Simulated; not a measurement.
# The substitutional impurity As_O in Al2O3 (R-3c) at charge 0, part 2 of 2

Wanted: the geometry of As_O at charge 0 in Al2O3 (R-3c), and the states that it brings. We take a cell of 120 host atoms with 1 O taken out and 1 As put in.

Plane-wave PAW DFT, PBEsol; relaxation and single points of a defect supercell.

So far: The structure; Geometry, PBEsol.

## 3. Levels and charges at this geometry

Level of this step: plane-wave PAW DFT, PBEsol; single point of a neutral defect supercell on the structure relaxed with PBEsol.

The relaxed structure is kept and the sampling changed to a 2×2×2 shifted mesh. This run also reports how far each state near the gap is spread, and the spin density at the nuclei.

The sampling is now a 2×2×2 shifted mesh.

Input file q0_M1.point/input.yaml:

```yaml
crystal:
  checkpoint: "../q0_M1.relax.run"
  host: checkpoint
basis:
  ecutwfc: 420
  xc_grid: 2
hamiltonian:
  xc: pbesol
kpoints:
  mp_grid: { grid: [2, 2, 2], shift: [0.5, 0.5, 0.5] }
magnetization:
  spin_polarized: true
  initial_magnetization: 1
  spin_locking: { lock_magnetization: hard }
scf:
  occupations: { method: fermi_dirac, width: 0.01 }
  max_iter: 100
output:
  forces: true
  eigenvalues: true
  charged_corrections:
    epsilon: [3.3, 3.3, 3.26]
    static_epsilon: [9.72, 9.72, 11.81]
    defect_position: [0.680261, 0.513594, 0.583333]
  eigenstates: { localisation: true }
  populations: true
  efg: {}
  band_densities: [{ bands: [v1, v1] }, { bands: [c1, c1] }]
  write_density: true
  write_potential: true
  volumetric_format: npy
checkpoint:
  read: "../q0_M1.relax.run"
  write: "../q0_M1.point.run"
  compress: false
  write_wavefunctions: false
  write_every: 100000
```

Run with:

```console
$ dft run input.yaml --threads 4 --pin off --max-ram 6594MiB --backend cpu --events-out ev --progress --plain --runs-dir out
```

Numbers of over 12 decimals in the logs are rounded to 6 here.

Log:

```text
[...]
crystal.checkpoint: the structure is that of <dir>, a `relax` run, at its step 7: its result, under pbesol at a charge of 0 e; 120 atoms read, 0 with a starting moment; crystal.structure_sha256 for this input is
[...]
Crystal: 120 atoms, lattice volume = 1027.470 Å³
Basis set: ecut = 420 eV, 20023 PW (Γ), exchange–correlation on 128×128×180 points (8 copies of the dense FFT grid, shifted against one another)
Bands: 413, of which v1, the nominal top of the filled ones, is band 293 counted from 1 (292 counted from 0)
Symmetry: 1 space group operations
[...]
k-points: 4 of 8 (time reversal used)
[...]
Starting moments: Σ|m| = 1 μB on 120 of 120 sites; this step starts from the density that it was given
[...]
iter 1 solved again at ethr=8.35e-8 eV; its pass at ethr=3.10e-3 eV (dr2=4.88e-4 eV) is discarded
[...]
SCF iter   6: F=-69988.948106 eV  HF=-69988.948106 eV  |F-HF|=1.59e-9  |Δ(HF+E_count)|=   5.72e-9  Δρ=4.16e-7 (↑4.16e-7 ↓4.14e-7)  dr2=5.55e-9  dr2_m=2.39e-11  M=1.000 μB ∫|m|=1.075 μB  ethr=1.71e-11  ⟨swp⟩=7.2  Hψ=15305  notcnv=0
SCF 1 converged in 6 iterations: F = -69988.948106 eV  dr2 = 5.55e-9
[...]
SCF converged after 6 iterations
Stability checked in part: among states of this total moment the steps that led to this state did not find it unstable. No probe was made; neither looks for a lower state of another moment (fixed_total_moment; see scf.lower_state_search)
Magnetization: 1.0000 μB (293.0000 up, 292.0000 down)
Absolute magnetization: 1.0755 μB (∫|ρ↑−ρ↓|, with the PAW one-centre terms)
[...]
Per-site moments (μB) at R_I (Å): [(0.000190266, 0.748778), (7.394573892255864e-7, 0.761922), (-3.394331204770362e-6, 0.764586), [... 117 left out ...]
Free energy (F): -69988.948106 eV
[...]
Internal energy: -69988.948106 eV  (E = F + TS)
E sigma→0 (E₀):  -69988.948106 eV
Fermi energy:    10.707591 (↑ 12.307221, ↓ 10.619661) eV
[...]
--- Forces (eV/Å), atoms counted from 1 ---
  atom   1  Al     0.00488189    -0.01109763     0.00131771
  atom   2  Al     0.00071463    -0.00198643    -0.00249529
  [... 62 atoms left out ...]
  atom  65  Al    -0.00724754     0.00445657     0.00759861
  [... 14 atoms left out ...]
  atom  80  O      0.00224630     0.00285909    -0.00346085
  [... 10 atoms left out ...]
  atom  91  Al     0.00740483    -0.00343271    -0.00887903
  [... 7 atoms left out ...]
  atom  99  Al     0.00079524    -0.00285382    -0.00059393
  [... 2 atoms left out ...]
  atom 102  Al    -0.00241064    -0.00114433     0.00048610
  [... 2 atoms left out ...]
  atom 105  O     -0.00544769     0.00098029     0.00037087
  [... 1 atom left out ...]
  atom 107  As    -0.00371639    -0.00514708    -0.00013501
  [... 5 atoms left out ...]
  atom 113  O      0.00380495    -0.00465417     0.00022397
  [... 3 atoms left out ...]
  atom 117  O     -0.00641857     0.01026988     0.00682180
  [... 2 atoms left out ...]
  atom 120  O      0.01159906    -0.00011700    -0.00662071
  max |Σ_I F_I| component: 2.73e-6 eV/Å
--- PAW observables at the nuclei: V_zz in 10²¹ V/m², potentials from the cell's mean, atoms counted from 1 ---
  [... 128 lines on atoms farther from the defect left out ...]
  atom  65  Al V_zz =    -4.620422   η = 0.3341   by run symmetry: allowed
            electrostatic potential = -1232.655031 V   contact ρ = 10038.979963 e/Å³   contact ρ_s (e/Å³): all electrons -0.102574, valence -0.102978
  [... 28 lines on atoms farther from the defect left out ...]
  atom  80  O  V_zz =    -3.550928   η = 0.8395   by run symmetry: allowed
[...]
atom  91  Al V_zz =    -4.618347   η = 0.3334   by run symmetry: allowed
[...]
atom  99  Al V_zz =    -3.192148   η = 0.3763   by run symmetry: allowed
[...]
atom 102  Al V_zz =    -3.190951   η = 0.3774   by run symmetry: allowed
[...]
atom 105  O  V_zz =    -3.070468   η = 0.6390   by run symmetry: allowed
[...]
atom 107  As V_zz =   +46.284936   η = 0.0287   by run symmetry: allowed
[...]
atom 113  O  V_zz =    -3.070479   η = 0.6392   by run symmetry: allowed
[...]
atom 117  O  V_zz =    +3.593689   η = 0.3875   by run symmetry: allowed
[...]
atom 120  O  V_zz =    +3.593396   η = 0.3878   by run symmetry: allowed
[...]
--- Band table (eV; the first three rows and the last of 8) ---
[...]
[... further k-points left out ...]
--- Löwdin populations: 120 sites ---
  site symbol       q [e]    m [muB]
     0     Al      1.7332     0.0002
     1     Al      1.7331    -0.0000
  [... 62 atoms left out ...]
    64     Al      1.8753     0.0002
  [... 14 atoms left out ...]
    79      O      6.7844     0.0096
  [... 10 atoms left out ...]
    90     Al      1.8753     0.0002
  [... 7 atoms left out ...]
    98     Al      1.8293     0.0291
  [... 2 atoms left out ...]
   101     Al      1.8293     0.0292
  [... 2 atoms left out ...]
   104      O      6.7599     0.0565
  [... 1 atom left out ...]
   106     As     15.2430     0.6659
  [... 5 atoms left out ...]
   112      O      6.7600     0.0564
  [... 3 atoms left out ...]
   116      O      6.7885     0.0025
  [... 2 atoms left out ...]
   119      O      6.7885     0.0025
  spilling = 0.008049 (of n_electrons = 585.000000)
--- Band densities, each state counted as filled ---
  window                                       electrons  max residual (eV)  cut levels
  bands: [v1, v1]                    1.000000 + 1.000000             9.3e-5           0
  bands: [c1, c1]                    1.000000 + 1.000000             1.3e-4           0
```

It took 7.5 min on 4 threads of Arm Neoverse V2, shared host; peak memory 5.1 GiB; 30 min of CPU time.

Reading the cycles: dr2 is the Hartree energy of the density residual (eV), the measure of convergence; HF is the Harris–Foulkes estimate of the energy, which meets the free energy F at convergence.

Under PBEsol at a 2×2×2 shifted mesh the largest force component on this structure is 0.01 eV/Å.

From eigenstates.tsv, first k-point; energies on the run's zero. The participation number counts the atoms that a state is spread over, of 120; bands count from 0.

```tsv
spin	band	energy (eV)	occupation	participation	largest share on	share
down	286	7.579	1.00	59.0	O75	0.05
down	287	7.587	1.00	62.0	O53	0.04
down	288	7.603	1.00	56.2	O55	0.05
down	289	7.683	1.00	35.0	O117	0.09
down	290	9.564	1.00	6.1	As107	0.37
down	291	10.086	1.00	5.3	As107	0.40
down	292	11.114	0.00	3.8	As107	0.49
down	293	14.860	0.00	116.9	O79	0.01
down	294	15.526	0.00	115.6	O20	0.01
down	295	15.657	0.00	94.7	O22	0.02
down	296	15.692	0.00	91.1	O118	0.02
up	287	7.580	1.00	61.8	O53	0.04
up	288	7.597	1.00	57.3	O55	0.05
up	289	7.675	1.00	35.3	O117	0.09
up	290	9.402	1.00	6.2	As107	0.36
up	291	9.886	1.00	5.4	As107	0.40
up	292	10.306	1.00	3.9	As107	0.49
up	293	14.854	0.00	116.9	O79	0.01
up	294	15.518	0.00	115.4	O20	0.01
up	295	15.652	0.00	94.6	O22	0.02
up	296	15.684	0.00	91.1	O118	0.02
up	297	16.137	0.00	105.3	O20	0.02
```

Under PBEsol at the first k-point of a 2×2×2 shifted mesh, the highest filled state is spin up, spread over 4 of 120 atoms, and the lowest empty one, 0.81 eV above it, is spin down, spread over 4 of 120 atoms.

Valence electrons by atom (Löwdin), nearest atoms first, with the excess over far atoms of the same element, which can also hold differences between inequivalent host sites (the log counts sites from 0):

```tsv
atom	distance from the centre (Å)	electrons	excess
As107	0.20	15.243	-
Al99	2.12	1.829	0.097
Al102	2.13	1.829	0.097
Al91	2.25	1.875	0.143
Al65	2.25	1.875	0.143
O117	2.63	6.789	0.008
O120	2.64	6.789	0.008
O113	2.70	6.760	-0.020
```

The largest moments in the atoms' spheres: As107 0.24, O105 0.05, O113 0.05, O73 0.02, O82 0.02, O60 0.01 μB.

Contact couplings A = (2/3) μ0 ge μB gN μN ρs / (2S h), for each element's most abundant magnetic isotope:

```tsv
atom	isotope	distance from the centre (Å)	contact spin density (e/Å³)	A (MHz)
Al102	27Al	2.13	0.389	67.1
Al99	27Al	2.12	0.388	67.0
O105	17O	2.72	0.531	-47.7
O113	17O	2.70	0.531	-47.7
Al65	27Al	2.25	-0.103	-17.7
Al91	27Al	2.25	-0.102	-17.7
Al34	27Al	4.68	0.0975	16.8
Al92	27Al	4.66	0.0974	16.8
As107	75As	0.20	0.139	15.8
O73	17O	2.86	0.115	-10.3
```

Spin density in the ac plane at fractional y = 0.514, through the centre, with atoms of O and Al and As within 0.45 Å of it.

Ten even steps from '0' (-0.01 e/Å³) to '9' (0.16 e/Å³), each cell a mean:
```
000000000000000000000000000
000000000000000000000000000
000000000000000000000000000
000000000000000000000000000
000000000000000000000001110
000000000000000000000133200
000000000000000000110164000
000000000000000002443100000
000000000000000002798310000
000000000000001221034210000
000000000000012586320000000
000000000000001379841000000
000000000000000112221000000
000000000000000000000010000
000000000000000000000000000
000000000000000000000000000
000000000000000000000000000
000000000000000000000000000
000000000000000000000000000
000000000000000000000000000
000000000000000000000000000
000000000000000000000000000
000000000000000000000000000
000000000000000000000000000
```
Columns run along a (9.5 Å), rows up along c (13.0 Å). Atoms in or near the plane, at fractional coordinates: O at (0.32, 0.42), O at (0.16, 0.92), Al at (0.00, 0.65), Al at (0.00, 0.85), Al at (0.00, 0.15), Al at (0.01, 0.35), O at (0.34, 0.76), O at (0.18, 0.58), O at (0.33, 0.08), O at (0.16, 0.25), O at (0.83, 0.41), O at (0.67, 0.92), Al at (0.46, 0.66), Al at (0.50, 0.86) and more.

Valence density in the ac plane at fractional y = 0.514, through the centre, with atoms of O and Al and As within 0.45 Å of it. It is the smooth field of the valence electrons, not physical close to the nuclei.

Ten steps, logarithmic in the rise over the least value, from '_' (0 e/Å³) to '@' (17 e/Å³), each cell a mean:
```
____..::====--::..______________..--====::..__________
__..::++####++--..______..____..--**##**==::__________
__..::==****==::______..______..--++**++--..______..__
____..::::::............________..::::::............__
__......____..::==++==--..........______..::====--::..
........____..==####**==::........______::==####**--..
........____..--++**++--::........______::==****++--..
____............::::::..____..............::::--::..__
____::--====--..____..______..::--==++==::....__..____
__..--++####**--..__........::--++%%@@%%==::..____..__
__..::==****++::..__________..::==##%%##==::..________
______..::--::......__________....::----::....________
____________..::====--..____________......::----::..__
____________..==**##**--..______________::==****==::..
____..______..--++**++--..______..______::==****++--..
____......____..::::::..________......__..::----::..__
__..::--====::..______..........--====--..______......
..::--**####==::____..........::++####**--..____......
....--++****==::____..........::==****++--..____......
____..::--::..............____..::----::............__
____....____..::======::..______....____..--====--..__
__......____::==####**==::____....____..--**####++--..
____________::==****++--..____________..--++##**==::__
________......::::::::..____________......::--::..____
```
Columns run along a (9.5 Å), rows up along c (13.0 Å). Atoms in or near the plane, at fractional coordinates: O at (0.32, 0.42), O at (0.16, 0.92), Al at (0.00, 0.65), Al at (0.00, 0.85), Al at (0.00, 0.15), Al at (0.01, 0.35), O at (0.34, 0.76), O at (0.18, 0.58), O at (0.33, 0.08), O at (0.16, 0.25), O at (0.83, 0.41), O at (0.67, 0.92), Al at (0.46, 0.66), Al at (0.50, 0.86) and more.

Electrostatic potential energy in the ac plane at fractional y = 0.514, through the centre, with atoms of O and Al and As within 0.45 Å of it. With pseudopotentials it is smooth inside the atoms' cores, unlike the true potential.

Values in eV, 13 rows by 16 columns, each cell a mean:
```
  9  10  -9 -10   9  12  12   9   7  10  -8 -11   8  12  12  10
 -1  -2  -7  -5  12  12   5  -4  -1  -3  -6  -6  11  12   5  -4
 -2   3  11  12   6 -11  -2  -1  -1   4  12  12   9  -6  -4  -1
  1   7  12  11   2 -17  -9  -1   1  10  12  12   6 -19 -11   3
  0  -3   1   2  11   9  -4   0  -4   2   2   2   8  11   4  -4
  3   7 -20 -22   8  12  10   7   8  -1   8   5   3  12  11   4
 13  13  12   9   8   6  12  13  13  11   6   6   9  10  13  13
  0   5  11  12   0 -27  -7   2   0   4  11  12   3 -25  -7   3
  0  -4   8  12  12   9   6  -5  -1  -4   9  12  12   6   5  -5
  3   1 -26 -15  11  12  11   6   3   1 -26 -14  11  12  11   6
 -2  -1   1   6  10  11   7  -3  -2  -2   0   5  10  11   7  -3
 -2   0  11  12  -2 -23  -7  -2  -2   0  11  12  -2 -22  -7  -2
 11  13  13  10   4  -6   7  12  11  13  13  11   4  -6   7  12
```
Columns run along a (9.5 Å; values clipped at the 3rd and 97th percentile), rows up along c (13.0 Å). Atoms in or near the plane, at fractional coordinates: O at (0.32, 0.42), O at (0.16, 0.92), Al at (0.00, 0.65), Al at (0.00, 0.85), Al at (0.00, 0.15), Al at (0.01, 0.35), O at (0.34, 0.76), O at (0.18, 0.58), O at (0.33, 0.08), O at (0.16, 0.25), O at (0.83, 0.41), O at (0.67, 0.92), Al at (0.46, 0.66), Al at (0.50, 0.86) and more.

## 4. Results

```yaml
charge: 0
total_moment: 1.00 μB, locked in the input
energy_gained_in_the_first_finished_relaxation_of_this_state_as_set_up: 12.93 eV, from the randomly displaced start
largest_displacement_from_the_ideal_sites: 0.39 Å
neighbours_of_as107: Al 2.15, Al 2.15, Al 2.28, Al 2.28, O 2.75, O 2.75, O 2.78, O 2.78 Å
move_of_as107_off_its_site: 0.21 Å
highest_filled_state_at_the_first_k_point: spin up, spread over 4 of 120 atoms
lowest_empty_state_at_the_first_k_point: 0.81 eV above it, spin down, spread over 4 of 120 atoms
largest_contact_hyperfine_coupling: 67 MHz (27Al, Al102)
```

In words: At charge 0 the cell relaxes by 12.93 eV from its start (a figure that depends in part on that start) in its first finished relaxation; after the last one (PBEsol) atoms stand up to 0.39 Å from the ideal sites; at the first k-point the highest filled state is spread over 4 of 120 atoms and the lowest empty one lies 0.81 eV above it. place-levels (PBEsol) holds charge 0 at 1 μB, and puts (0/−1) at 3.51 eV above the valence top, with a gap of 6.03 eV. The energy fell by 12.926 eV from the randomly displaced start; against the sites as typed, Al65 ends farthest off, by 0.39 Å, once the mean shift is taken out. Limits: PBEsol makes the gap too small and tends to spread out bound carriers.

[Logs are printed without paths, hosts, clocks, repeated set-up lines and the standing remarks that a program may print on its own settings, such as how far it seeks lower states.]

[Hosts, paths, dates, database ids (printed as entryN), source tags and the programs' standing remarks are cut or masked in the printed files.]

[A defect's name tells the site on which it was built; relaxed atoms can leave that site.]

[For some hosts the program warned that the k-mesh of the response run may be too coarse for force constants and the static dielectric constant; such warnings are not shown here.]
